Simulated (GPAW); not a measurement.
AgBr (Fm-3m): ε∞ against the local-field cutoff

The size of the dielectric matrix of AgBr (Fm-3m) is raised step by step, on the same bands.

It takes space group Fm-3m (No. 225, cubic). Conventional cell: a = 5.740 Å, b = 5.740 Å, c = 5.740 Å, α = 90.00°, β = 90.00°, γ = 90.00°. Ag on site a has 6 Br at 2.87 Å as nearest neighbours. Around Br on site b lie 6 Ag at 2.87 Å.

Method: GPAW 26.7.0, PBE, RPA, k-mesh 10×10×10, Lorentzian half width 0.15 eV.

Launch of the response step: `OMP_NUM_THREADS=1 python df.py`. The series took 2.0 min in all, its band step included, on 1 thread of Arm Neoverse V2 (shared host).

```tsv
cutoff (eV)	time of the step (s)	ε∞
40	11	5.7815
60	11	5.7635
100	14	5.7249
150	19	?
```

The number of plane waves grows as cutoff^(3/2); a common extrapolation takes the result as linear in its inverse.

Working, on the rows shown:

| x = cutoff^(−3/2) (eV^−3/2) | y = ε∞ |
| --- | --- |
| 0.00395285 | 5.7815 |
| 0.00215166 | 5.7635 |
| 0.001 | 5.7249 |

Means: x̄ = 0.0023682, ȳ = 5.7566. Σ(x − x̄)(y − ȳ) = 8.134e-05, Σ(x − x̄)² = 4.430e-06. Slope = 8.134e-05 / 4.430e-06 = 18.36; intercept = ȳ − slope · x̄ = 5.7132. The line misses the rows shown by at most 0.011.

Question: Predict the last column of the withheld row from the fit.

Answer: At x = 0.00054433 the line gives y = 5.7231. The run gave 5.7068, so the extrapolation is off by 0.016, 22 % of the range in the table. The law describes these rows poorly: it misses even the rows shown by over a tenth of the range.

Refitted with all rows, the slope is 21.59 and the intercept 5.7029. The line reaches 5.703 at infinite cutoff, 0.1 % from the last run, while the last two runs differ by 0.32 %. ε∞ moves in steps as shells of reciprocal vectors enter, so the limit is good only to about the larger of these. The cell comes from an older database entry, whose edges can be off by a per cent or so. Excitons are left out; PBE gaps are as a rule too small. The values come from a sum over the points of one k-mesh and carry its error, which grows as the direct gap shrinks. This version of GPAW has incomplete matrix elements in the optical limit, which can lower ε − 1 by up to a tenth where first-row anions or d states rule. Spin-orbit coupling is left out.

[Logs are printed without paths, hosts, clocks, repeated set-up lines and the standing remarks that a program may print on its own settings, such as how far it seeks lower states.]
